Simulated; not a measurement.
# Polarisability and absorbance of two-dimensional PtI2 (model structure)

Wanted: the polarisability per area and the absorbance of a PtI2 (model structure) sheet. The cell was made here by substitution or stacking, whether or not such a phase is known.

Program: an electronic-structure code. Level of theory: DFT, PBE, plane-wave PAW, default files, scalar-relativistic, independent-particle optical response without local fields. Results are calculated unless marked as measured.

Most raw output is cut from this account.

## Step 1: Set-up

The cell holds 3 atoms: 1 Pt and 2 I. Cell: a = 3.997 Å, b = 3.997 Å, c = 30.520 Å, α = 90.0°, β = 90.0°, γ = 60.0°. All Ni replaced by Pt in a single layer of NiI2. Vacuum lies along c. The height across the vacuum is the one that the program set for its solve, not the one typed.

## Step 2: Relaxation

The structure was built or cut out here, so it is relaxed before any spectrum is computed.

This step: DFT, PBE, plane-wave PAW, default files, scalar-relativistic, relaxation.

input.yaml

```yaml
crystal:
  lattice:
    - [3.99656119, 0.0, 0.0]
    - [1.9982806, 3.46112352, 0.0]
    - [0.0, 0.0, 19.27233333]
  atoms:
    - { symbol: Pt, position: [0.0, 0.0, 0.5] }
    - { symbol: I, position: [0.33333333, 0.33333333, 0.587178] }
    - { symbol: I, position: [0.66666667, 0.66666667, 0.412822] }
  periodic: [true, true, false]
kpoints:
  mp_grid: { grid: [8, 8, 1] }
scf:
  occupations: { method: fermi_dirac, width: 0.05 }
hamiltonian:
  xc: pbe
  pseudopotentials: { kind: paw }
output:
  forces: true
  stress: true
relax:
  f_tol: 0.02
  max_steps: 50
  cell: {}
```

The run is started by

```sh
$ dft run input.yaml --threads 4 --pin off --max-ram 8192MiB --backend cpu --events-out ev --progress --plain --runs-dir out
```

Wall time 12 s (4 threads of Intel Xeon Platinum 8488C (Sapphire Rapids), shared host); peak memory 0.88 GiB.

With the open boundary the program solves in a cell lengthened to 30.5 Å along the normal; volumes below are of that cell.

Relaxation path:

```
step  energy less that of the first step (eV)  largest force component (eV/Å)  volume (Å³)
   1                                   0.0000                          0.6316       422.18
   2                                  -0.0214                          0.6366       427.95
   3                                  -0.0729                          0.0513       430.41
   4                                  -0.0745                          0.0074       433.04
   5                                  -0.0750                          0.0075       436.13
  6*                                  -0.0755                          0.0073       436.13
```

Relaxation steps marked * repeat the geometry before them on a plane-wave basis chosen anew for their cell, so energy and pressure can jump there.

Forces are held to the 12 operations that the run works with; a distortion that breaks them can't arise in this run.

```
cell as run  before  after  change
      a (Å)   3.997  4.062  +1.6 %
      b (Å)   3.997  4.062  +1.6 %
```

The atoms that moved most (Å, along periodic axes as changes of fractional coordinates times the final cell, across vacuum about the mean position):

```
atom     dx     dy      dz  length
  I3  0.000  0.000   0.135   0.135
  I2  0.000  0.000  -0.135   0.135
```

The relaxed structure:

```
Pt I
1.0
     4.06205    0.00000    0.00000
     2.03102    3.51784    0.00000
     0.00000    0.00000   30.52049
Pt I
1 2
Direct
  0.00000 0.00000 0.31573
  0.33333 0.33333 0.36634
  0.66667 0.66667 0.26511
```

The relaxation ends with a largest force component of 0.0073 eV/Å.

## Step 3: Ground state and bands

First the ground state: is it a metal or has it a gap?

This step: DFT, PBE, plane-wave PAW, default files, scalar-relativistic, ground state.

The cell differs from the one that the last finished run ended in (c 30.520 → 18.090 Å).

input.yaml

```yaml
crystal:
  lattice:
    - [4.0620472057, -2.9e-09, 0.0]
    - [2.0310236054, 3.5178360701, 0.0]
    - [0.0, 0.0, 18.09]
  atoms:
    - { symbol: Pt, position: [0.0, 0.0, 0.5] }
    - { symbol: I, position: [0.3333333333, 0.3333333333, 0.5853942392] }
    - { symbol: I, position: [0.6666666667, 0.6666666667, 0.4146057608] }
kpoints:
  mp_grid: { grid: [8, 8, 1] }
  band_path:
    path:
      - [0.0, 0.0, 0.0]
      - [0.0, -0.5, 0.0]
      - [0.33333333, -0.33333333, 0.0]
      - [0.0, 0.0, 0.0]
    npoints: 20
scf:
  occupations: { method: fermi_dirac, width: 0.05 }
  n_extra_bands: 7
hamiltonian:
  xc: pbe
  pseudopotentials: { kind: paw }
output:
  forces: true
  stress: true
  populations: true
  write_bands: true
  write_density: true
  write_potential: true
  elf: true
  volumetric_format: npy
```

Run time: 3.2 s. Hardware: 4 threads; peak memory 0.74 GiB; 12 s of CPU time.

Read-outs, printed or worked out from the files:

```
free energy         : -27548.4742 eV
Fermi energy        : 0.6556 eV
electrons           : 52
symmetry operations : 12
gap on the path     : 0 eV
```

There are states at the Fermi level within the smearing, so the occupations stay smeared and the carriers get a Drude term. The cell is left with forces up to 0.01 eV/Å after its relaxation.

Electronic bands along the path, in eV, zero at the Fermi level; # counts the bands kept:

```
  point     #7     #8     #9    #10    #11   #12   #13   #14
      Γ  -2.32  -1.89  -1.89   0.51   0.51  2.52  3.63  4.10
halfway  -2.47  -1.82  -1.72  -0.40   0.23  2.97  4.18  4.72
      M  -2.83  -2.45  -2.34   0.25   0.32  2.04  4.15  5.32
halfway  -2.55  -2.24  -2.06  -0.15   0.13  2.55  5.04  5.68
      K  -2.61  -1.98  -1.98  -0.20  -0.20  2.86  5.59  5.59
halfway  -2.62  -1.84  -1.73  -0.26  -0.11  3.22  4.63  4.63
      Γ  -2.32  -1.89  -1.89   0.51   0.51  2.52  3.63  4.10
```

Electrostatic potential energy in the ca plane at fractional y = 0.000, with atoms of Pt within 0.2 Å of it. With pseudopotentials it is smooth inside the atoms' cores, unlike the true potential.

Ten even steps from '0' (-30 eV) to '9' (5 eV), each cell a mean:
```
99999999999999999997100048999999999999999999
99999999999999999998521379999999999999999999
99999999999999999988887888899999999999999999
99999999999999998878899987789999999999999999
99999999999999998777899987789999999999999999
99999999999999999888899988889999999999999999
99999999999999999998765689999999999999999999
99999999999999999998300169999999999999999999
99999999999999999997000038999999999999999999
```
Atoms in or near the plane, at fractional coordinates: Pt at (0.50, 0.00).

ELF in the ca plane at fractional y = 0.000, with atoms of Pt within 0.2 Å of it. It is the smooth field of the valence electrons, not physical close to the nuclei.

Ten even steps from '0' (0.00) to '9' (0.73), each cell a mean:
```
00000000000000000124689853100000000000000000
00000000000000012233466533321000000000000000
00000000000000246765333346765310000000000000
00000000000001479988521378998631000000000000
00000000000002589998521378999631000000000000
00000000000001368987422368897520000000000000
00000000000000124554344334543100000000000000
00000000000000001123578643210000000000000000
00000000000000000124799863100000000000000000
```
Atoms in or near the plane, at fractional coordinates: Pt at (0.50, 0.00).

## Step 4: Spectrum

The spectrum is a sum over vertical transitions between filled and empty bands at the fixed density, so many empty bands are needed.

This step: DFT, PBE, plane-wave PAW, default files, scalar-relativistic, independent-particle optical response without local fields.

input.yaml, the sections that differ from step 3:

```yaml
kpoints:
  mp_grid: { grid: [10, 10, 1] }
scf:
  occupations: { method: fermi_dirac, width: 0.05 }
output:
  optics:
    e_range: [0, 12]
    de: 0.05
    sigma: 0.1
    drude_damping: 0.1
    nscf_kmesh: { grid: [18, 18, 1] }
    bands: { spectra_wanted_up_to: 12 }
# crystal, hamiltonian: as in step 3
```

The job ended after 38 s (4 threads; peak memory 1.8 GiB).

Read-outs, printed or worked out from the files:

```
strongest absorbance peak                           : 4.854 eV
peak absorbance                                     : 18.85 %
bands summed                                        : 71
spectra valid up to                                 : 17.22 eV
program's estimate of the k-sum error in Im epsilon : 0.1 %
electrons in the f-sum                              : 25.30
```

The absorbance of the free sheet, E ∥ x or y has structure finer than the step of the table below, so its rows give means over 0.25 eV, whole bins alone (the curve runs from 0.3 to 12 eV). Peaks (eV: height): 2.600: 7.22, 3.500: 7.64, 4.850: 18.9, 7.000: 11.3, 9.050: 14.3, 10.200: 14.7, 10.850: 14.3.

The absorbance of the free sheet, E ∥ x or y by photon energy; means over each step:

```
photon energy (eV)  absorbance of the free sheet, E ∥ x or y (%)
              0.50                                          8.69
              0.75                                          1.15
              1.00                                         0.510
              1.25                                         0.329
              1.50                                         0.357
              1.75                                          2.29
              2.00                                          6.22
              2.25                                          5.26
              2.50                                          6.53
              2.75                                          5.14
              3.00                                          3.60
              3.25                                          4.28
              3.50                                          6.52
              3.75                                          1.59
              4.00                                         0.729
              4.25                                          5.13
              4.50                                          16.2
              4.75                                          18.6
              5.00                                          16.2
              5.25                                          10.8
              5.50                                          7.07
              5.75                                          6.19
              6.00                                          6.01
              6.25                                          6.98
              6.50                                          9.59
              6.75                                          9.37
              7.00                                          10.8
              7.25                                          9.77
              7.50                                          7.33
              7.75                                          7.47
              8.00                                          8.09
              8.25                                          7.24
              8.50                                          7.79
              8.75                                          9.38
              9.00                                          13.1
              9.25                                          11.8
              9.50                                          10.7
              9.75                                          11.9
             10.00                                          13.8
             10.25                                          13.0
             10.50                                          9.74
             10.75                                          12.7
             11.00                                          10.7
             11.25                                          8.50
             11.50                                          8.77
             11.75                                          8.25
```

The Im polarisability per area, E ∥ x or y has structure finer than the step of the table below, so its rows give means over 0.25 eV, whole bins alone (the curve runs from 0.3 to 12 eV). Peaks (eV: height): 2.000: 5.88, 2.550: 4.74, 3.500: 3.72, 4.700: 7.76, 7.000: 2.88, 9.050: 2.91.

Table of Im polarisability per area, E ∥ x or y by photon energy; means over each step:

photon energy (eV), Im polarisability per area, E ∥ x or y (Å) and a bar:
```
     0.50         36 ##############################
     0.75          3 ##
     1.00          1 
     1.25          0 
     1.50          0 
     1.75          2 ##
     2.00          5 ####
     2.25          4 ###
     2.50          4 ###
     2.75          3 ##
     3.00          2 #
     3.25          2 ##
     3.50          3 ##
     3.75          1 
     4.00          0 
     4.25          2 #
     4.50          7 ######
     4.75          8 ######
     5.00          6 #####
     5.25          4 ###
     5.50          2 ##
     5.75          2 #
     6.00          2 #
     6.25          2 #
     6.50          3 ##
     6.75          2 ##
     7.00          3 ##
     7.25          2 ##
     7.50          2 #
     7.75          2 #
     8.00          2 #
     8.25          1 #
     8.50          2 #
     8.75          2 #
     9.00          3 ##
     9.25          2 ##
     9.50          2 #
     9.75          2 ##
    10.00          3 ##
    10.25          2 ##
    10.50          2 #
    10.75          2 ##
    11.00          2 #
    11.25          1 #
    11.50          1 #
    11.75          1 #
```

Table of Re polarisability per area, E ∥ x or y by photon energy:

photon energy (eV), Re polarisability per area, E ∥ x or y (Å) and a bar from the least value:
```
      0.5      -66.4 
      1.0       -9.5 ########################
      1.5       -0.4 ############################
      2.0        1.9 #############################
      2.5        0.9 #############################
      3.0        0.3 ############################
      3.5        0.6 ############################
      4.0        2.7 #############################
      4.5        4.4 ##############################
      5.0       -2.6 ###########################
      5.5       -1.7 ###########################
      6.0       -0.3 ############################
      6.5        0.0 ############################
      7.0       -0.3 ############################
      7.5       -0.7 ############################
      8.0       -0.3 ############################
      8.5        0.3 ############################
      9.0        0.3 ############################
      9.5       -0.4 ############################
     10.0       -0.6 ############################
     10.5       -1.0 ############################
     11.0       -1.7 ###########################
     11.5       -1.2 ############################
     12.0       -1.3 ############################
```

## Step 5: Outcome

- gap on the path: 0 eV
- strongest absorbance peak: 4.85 eV
- peak absorbance: 18.9 %

In words: At this level (PBE, independent particles) the PtI2 sheet is metallic or nearly so and absorbs 4.9 % of green light at normal incidence. In the base run the highest peak of the absorbance, the carriers’ rise at the lowest energies apart, is 18.9 % of normally incident light, at 4.85 eV (E ∥ x, up to 12 eV). The carriers' damping of 0.1 eV is typed, not computed; it shapes the response at the lowest energies. The run has no spin polarisation; magnetic order or correlation, untested here, could change the spectrum. Spin-orbit coupling is left out although heavy atoms are present. In the base run the cell is 18.1 Å high, and the in-plane polarisability is (ε − 1) times that height over 4π; a run in another cell uses its own height. The Fermi-Dirac width of 0.05 eV acts as an electron temperature of 580 K in the carriers' term.

[Logs are printed without paths, hosts, clocks, repeated set-up lines and the standing remarks that a program may print on its own settings, such as how far it seeks lower states.]

[Hosts, paths, dates, database ids (printed as entryN), source tags and the programs' standing remarks are cut or masked in the printed files.]
